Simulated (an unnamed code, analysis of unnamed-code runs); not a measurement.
# Formation energy and levels of the hydrogen interstitial H_i (antibonding, by As) in AlAs (F-43m)

Wanted: the transition levels of a hydrogen interstitial in AlAs (F-43m), from a cell of 54 host atoms with 1 H put in.

Calculated with the unnamed code; place-levels on PBE runs: charge-transition levels and formation energies with image-charge correction and potential alignment at the atomic sites; PAW set soft_1.

### 1. Starting point

The cell holds 55 atoms: 27 Al, 27 As and 1 H. Cell: a = 12.150 Å, b = 12.150 Å, c = 12.150 Å, α = 60.0°, β = 60.0°, γ = 60.0°. It derives from AlAs (space group F-43m). Nearest the centre at fractional (0.469, 0.469, 0.261): H55 at 0.00 Å, As28 at 1.54 Å, Al33 at 2.45 Å, Al45 at 2.45 Å, Al27 at 2.45 Å, As32 at 2.93 Å, As44 at 2.93 Å, As26 at 2.93 Å.

Coordinates:

```xyz
55
Lattice="0.0000 8.5915 8.5915 8.5915 0.0000 8.5915 8.5915 8.5915 0.0000" Properties=species:S:1:pos:R:3 pbc="T T T"
Al    0.0000    0.0000    0.0000
As    1.4319    1.4319    1.4319
Al    2.8638    2.8638    0.0000
As    4.2957    4.2957    1.4319
Al    5.7276    5.7276    0.0000
As    7.1596    7.1596    1.4319
Al    2.8638    0.0000    2.8638
As    4.2957    1.4319    4.2957
Al    5.7276    2.8638    2.8638
As    7.1596    4.2957    4.2957
Al    8.5915    5.7276    2.8638
As   10.0234    7.1596    4.2957
Al    5.7276    0.0000    5.7276
As    7.1596    1.4319    7.1596
Al    8.5915    2.8638    5.7276
As   10.0234    4.2957    7.1596
Al   11.4553    5.7276    5.7276
As   12.8872    7.1596    7.1596
Al    0.0000    2.8638    2.8638
As    1.4319    4.2957    4.2957
Al    2.8638    5.7276    2.8638
As    4.2957    7.1596    4.2957
Al    5.7276    8.5915    2.8638
As    7.1596   10.0234    4.2957
Al    2.8638    2.8638    5.7276
As    4.2957    4.2957    7.1596
Al    5.7276    5.7276    5.7276
As    7.1596    7.1596    7.1596
Al    8.5915    8.5915    5.7276
As   10.0234   10.0234    7.1596
Al    5.7276    2.8638    8.5915
As    7.1596    4.2957   10.0234
Al    8.5915    5.7276    8.5915
As   10.0234    7.1596   10.0234
Al   11.4553    8.5915    8.5915
As   12.8872   10.0234   10.0234
Al    0.0000    5.7276    5.7276
As    1.4319    7.1596    7.1596
Al    2.8638    8.5915    5.7276
As    4.2957   10.0234    7.1596
Al    5.7276   11.4553    5.7276
As    7.1596   12.8872    7.1596
Al    2.8638    5.7276    8.5915
As    4.2957    7.1596   10.0234
Al    5.7276    8.5915    8.5915
As    7.1596   10.0234   10.0234
Al    8.5915   11.4553    8.5915
As   10.0234   12.8872   10.0234
Al    5.7276    5.7276   11.4553
As    7.1596    7.1596   12.8872
Al    8.5915    8.5915   11.4553
As   10.0234   10.0234   12.8872
Al   11.4553   11.4553   11.4553
As   12.8872   12.8872   12.8872
H     6.2682    6.2682    8.0510
```

Known beforehand: the electronic dielectric constant, 9.51, and the static one, 11.54, computed on the host (DFPT, PBEsol, on the r2SCAN cell), and a cell off the functional's own equilibrium shifts the ionic part.

The cell's shortest repeat is 12.2 Å.

### 2. What was run first

Levels follow from differences of total energies between charge states, each relaxed by itself.

Each atom starts 0.05 Å or so off its site in a random direction: a symmetric start keeps its symmetry, and would miss off-centre moves and Jahn–Teller distortions. Forces are taken at the zone centre alone. The cell holds 1 electron fewer than the neutral one, with a uniform background that keeps it neutral on the whole.

The sampling was tested on the host first: at the k-points planned (1x1x1 Gamma-centred) its energy lies 0.209 eV an atom from the dense-mesh value, so the final energies take a denser sampling.

One of the inputs; charge, spin and start change from state to state.

qp1.relax_smeared/input.yaml reads:

```yaml
crystal:
  lattice:
    - [0.0, 2.86382453, 2.86382453]
    - [2.86382453, 0.0, 2.86382453]
    - [2.86382453, 2.86382453, 0.0]
  atoms:
    - { symbol: Al, position: [0.0, 0.0, 0.0] }
    - { symbol: As, position: [0.25, 0.25, 0.25] }
  supercell: [3, 3, 3]
  defects:
    - { interstitial: { symbol: H, position: [0.468545, 0.468545, 0.261033] } }
total_charge: 1
basis:
  ecutwfc: 420
  xc_grid: 2
hamiltonian:
  xc: pbe
  pseudopotentials: { kind: paw, paw: { folder: soft_1 } }
kpoints:
  mp_grid: { grid: [1, 1, 1] }
scf:
  occupations: { method: fermi_dirac, width: 0.01 }
  max_iter: 60
output:
  forces: true
  charged_corrections: { epsilon: 9.51, static_epsilon: 11.54 }
relax:
  f_tol: 0.01
  max_steps: 80
  random_displacement: { amplitude: 0.05, seed: 6106 }
checkpoint:
  write: "../qp1.relax_smeared.run"
  compress: false
  write_wavefunctions: true
  write_every: 100000
```

Started as:

```console
$ dft run input.yaml --threads 4 --pin off --max-ram 7536MiB --backend cpu --events-out ev --progress --plain --runs-dir out
```

The relaxed structure is kept and the sampling changed to a 2×2×2 shifted mesh.

The run of this state that the levels use, under PBE:

qp1.point/input.yaml reads:

```yaml
crystal:
  checkpoint: "../qp1.relax_smeared.run"
  host: checkpoint
total_charge: 1
basis:
  ecutwfc: 420
  xc_grid: 2
hamiltonian:
  xc: pbe
  pseudopotentials: { kind: paw, paw: { folder: soft_1 } }
kpoints:
  mp_grid: { grid: [2, 2, 2], shift: [0.5, 0.5, 0.5] }
scf:
  occupations: { method: fermi_dirac, width: 0.01 }
  max_iter: 60
output:
  forces: true
  eigenvalues: true
  charged_corrections:
    epsilon: 9.51
    static_epsilon: 11.54
    defect_position: [0.468545, 0.468545, 0.261033]
  eigenstates: { localisation: true }
  populations: true
  band_densities: [{ bands: [v1, v1] }, { bands: [c1, c1] }]
  write_density: true
  write_potential: true
  volumetric_format: npy
checkpoint:
  read: "../qp1.relax_smeared.run"
  write: "../qp1.point.run"
  compress: false
  write_wavefunctions: false
  write_every: 100000
```

Relaxations under PBE at the zone centre alone; times on 4 threads of Arm Neoverse V2, shared host:

```
charge  moment (μB)  occupations    outcome  steps  largest displacement against the far atoms (Å)  time
     0            1  fermi-dirac  converged      6                                            0.54  99 s
    +1            0  fermi-dirac  converged     10                                            0.69  71 s
```

Single points under PBE at a 2×2×2 shifted mesh; times on 4 threads of Arm Neoverse V2, shared host:

```
charge  moment (μB)  occupations    outcome     time
     0            1  fermi-dirac  converged  5.6 min
    +1            0  fermi-dirac  converged  2.1 min
```

Distances (Å) from H55 to the nearest atoms after relaxation with PBE:

```
charge  moment (μB)       1.       2.       3.       4.       5.       6.
     0            1  As 1.62  As 2.69  As 2.69  As 2.69  Al 2.71  Al 2.72
    +1            0  As 1.52  As 2.66  As 2.66  As 2.67  Al 2.80  Al 2.80
```

### 3. Placing the levels, PBE

A charged cell interacts with its images and the background, and its potential has another zero than the host's. place-levels removes the first by a point-charge model, screened by the static dielectric constant since the ions have relaxed around the charge, and the second by comparing potentials at atoms far from the defect.

The host is a run of the defect-free crystal in the same cutoffs, grids and k-points, so that basis and sampling errors cancel in part in the differences. The host is run in a cell of 2 atoms on a matching mesh. Its band edges are searched through the zone by a band path, so the gap is smaller than, or equal to, that on the mesh. Chemical potentials are energies per atom of H (H2 molecule), run with the same functional and cutoff.

levels.point.yaml reads:

```yaml
host:
  run: host.point.run
states: [q0_M1.point.run, qp1.point.run]
geometry_from:
  q0_M1.point.run: q0_M1.relax_smeared.run
  qp1.point.run: qp1.relax_smeared.run
chemical_potentials:
  H:
    energy: -15.871965
    dataset: "<sha256 of the dataset>"
epsilon: 9.51
static_epsilon: 11.54
vertical:
  - { from: qp1.point.run, to: qp1.point_neutral.run }
```

Started as:

```console
$ dft place-levels levels.point.yaml -- --threads 4 --pin off --max-ram 7536MiB
```

Numbers of over 12 decimals in the logs are rounded to 6 here.

The log of the run:

```text
[... repeated set-up lines and file paths are left out, and long positions are rounded to six places ...]
(+1/0) 0.865 eV above the valence edge, 0.639 eV under the conduction edge
formation energy of charge +1: +1.399 eV with the Fermi level at the valence edge
formation energy of charge 0: +2.264 eV with the Fermi level at the valence edge
vertical +1 to 0: no energy, since no alignment is typed
  the change from vertical[0].from (qp1.point.run) to vertical[0].to (qp1.point_neutral.run): by its potential at epsilon 9.51 it stands at 0.362 0.361 0.760, with an rms radius of about 3.4 Å (1.7 1.7 2.4 Å across the planes of the cell's vectors); [...]
  edges by pbe, gap 1.504 eV; the host is sampled to repeats of 24.30 Å
  the defect's cells are sampled to repeats of 24.30 Å, like sampling
  charge +1: -145675.0701 eV with its correction of +0.162 eV, at epsilon 11.54, aligned at sites: -0.0045 eV, mean over 15 atomic sites at or beyond 6.08 Å from the defect at [0.4685, 0.4685, 0.2610], with +0.000000 for the charge's moments and without [...]
  charge 0: +0.000 eV for its dipole among its images, +0.000 omitted
  of states[1] (qp1.point.run): it parts from the run at its places by a charge that spreads by about 2.4 Å along one vector (1.7 Å or more is wide), by its potential at epsilon 9.51, taken for that of held ions (one typed too small widens it), where the cell [...]
  of vertical[0].from (qp1.point.run): its displacements don't fall off away from the defect: farther atoms stand 0.016 Å off the host's places. [...]
  of vertical[0].to (qp1.point_neutral.run): its displacements don't fall off away from the defect: farther atoms stand 0.016 Å off the host's places. [...]
```

Run time: 0.15 s. Hardware: 4 threads of Arm Neoverse V2, shared host.

Levels between the charges placed, in eV above the valence top:

```
     gap (eV)  (+1/0)
PBE      1.50    0.86
```

Corrections by state:

```
charge  moment (μB)  image terms and alignment (eV)  band filling (eV)  ε used  over the lowest of its charge, as the program ranks them, band filling apart (eV)
    +1          0.0                           0.162                  -   11.54                                                                              0.000
     0          1.0                           0.000                  -       -                                                                              0.000
```

The charged structures listed were also run neutral, and place-levels reads from each pair, by the potential or the spins, how wide the charge is by which they differ; that can be the carrier of either run.

```
charge  rms radius (Å)  spread where it is widest against the cell (Å)  wide from (Å)  reading
    +1             3.4                                            2.37           1.72     wide
```

The neutral runs of these pairs need not share the spin of the lowest neutral state, and very wide values only mean spread over the cell.

From the program's caveats on the states, each cut to its opening words:

- charge +1: it parts from the run at its places by a charge that spreads by about 2.4 Å along one vector (1.7 Å or more is wide), by its potential at epsilon 9.51, taken [...]
- charge +1: its displacements don't fall off away from the defect: farther atoms stand 0.016 Å off the host's places

Chemical potentials of the elements' reference phases, run alike. Formation energy by charge state (elemental references; gap 1.50 eV):

```
charge  at valence top (eV)  at conduction bottom (eV)  correction included (eV)
    +1                 1.40                       2.90                      0.16
     0                 2.26                       2.26                      0.00
```

```json
{"Fermi level (eV)": "0.00", "lowest formation energy (eV)": "1.40"}
{"Fermi level (eV)": "0.14", "lowest formation energy (eV)": "1.54"}
{"Fermi level (eV)": "0.27", "lowest formation energy (eV)": "1.67"}
{"Fermi level (eV)": "0.41", "lowest formation energy (eV)": "1.81"}
{"Fermi level (eV)": "0.55", "lowest formation energy (eV)": "1.95"}
{"Fermi level (eV)": "0.68", "lowest formation energy (eV)": "2.08"}
{"Fermi level (eV)": "0.82", "lowest formation energy (eV)": "2.22"}
{"Fermi level (eV)": "0.96", "lowest formation energy (eV)": "2.26"}
{"Fermi level (eV)": "1.09", "lowest formation energy (eV)": "2.26"}
{"Fermi level (eV)": "1.23", "lowest formation energy (eV)": "2.26"}
{"Fermi level (eV)": "1.37", "lowest formation energy (eV)": "2.26"}
{"Fermi level (eV)": "1.50", "lowest formation energy (eV)": "2.26"}
```

### 4. A changed set-up

In this try the input is made faulty on purpose, to show what that does.

A choice is tested by changing it alone.

levels.try0.yaml is levels.point.yaml with these lines changed:

```diff
-epsilon: 9.51
-static_epsilon: 11.54
+epsilon: 1.0001
+static_epsilon: 1.0001
```

Started as:

```console
$ dft place-levels levels.try0.yaml -- --threads 4 --pin off --max-ram 7536MiB
```

The log of the run:

```text
(+1/0) 0.278 eV beneath the valence edge, in the valence band
formation energy of charge +1: +2.542 eV with the Fermi level at the valence edge
formation energy of charge 0: +2.264 eV with the Fermi level at the valence edge
vertical +1 to 0: no energy, since no alignment is typed
  edges by pbe, gap 1.504 eV; the host is sampled to repeats of 24.30 Å
[... the lines on each state left out ...]
```

Run time: 0.14 s. Hardware: 4 threads of Arm Neoverse V2, shared host.

The change: no screening of the image charge.

Levels in eV above the valence top; the changed ones are not the defect's:

```
           gap (eV)  (+1/0)
  changed      1.50   -0.28
as set up      1.50    0.86
```

The largest shift is 1.14 eV.

### 5. Summary of results

| Item | Value |
| --- | --- |
| gap of the host | 1.50 eV (PBE) |
| level (plus 1/0) | 0.86 eV above the valence top |
| lowest of the charges placed, just above the valence top (0.02 eV) | +1 |
| lowest of the charges placed, just below the conduction bottom (0.02 eV) | 0 |
| lowest formation energy at mid-gap of the charges run, elemental references | 2.15 eV |

In words: Of the charges placed (0 and +1), the lowest changes at 0.86 eV (+1/0) above the valence top, in a gap of 1.50 eV. Charges above +1 and below 0 were not placed, so these runs say nothing of levels that involve them. States placed: +1 at 0 μB; 0 at 1 μB. Other spin states or structures, where not listed, weren't placed. H is taken at its element; compounds, which aren't counted here, bound the chemical potentials and would shift these formation energies. Limits: PBE makes the gap too small and tends to spread out bound carriers; force components of up to 0.47 eV/Å remain in a run at the final settings.

[Logs are printed without paths, hosts, clocks, repeated set-up lines and the standing remarks that a program may print on its own settings, such as how far it seeks lower states.]

[Hosts, paths, dates, database ids (printed as entryN), source tags and the programs' standing remarks are cut or masked in the printed files.]

[Where a table of states has a column of steps, it counts the stored structures, which are thinned; the runs took as many ionic steps or more.]

[A defect's name tells the site on which it was built; relaxed atoms can leave that site.]

[For some hosts the program warned that the k-mesh of the response run may be too coarse for force constants and the static dielectric constant; such warnings are not shown here.]
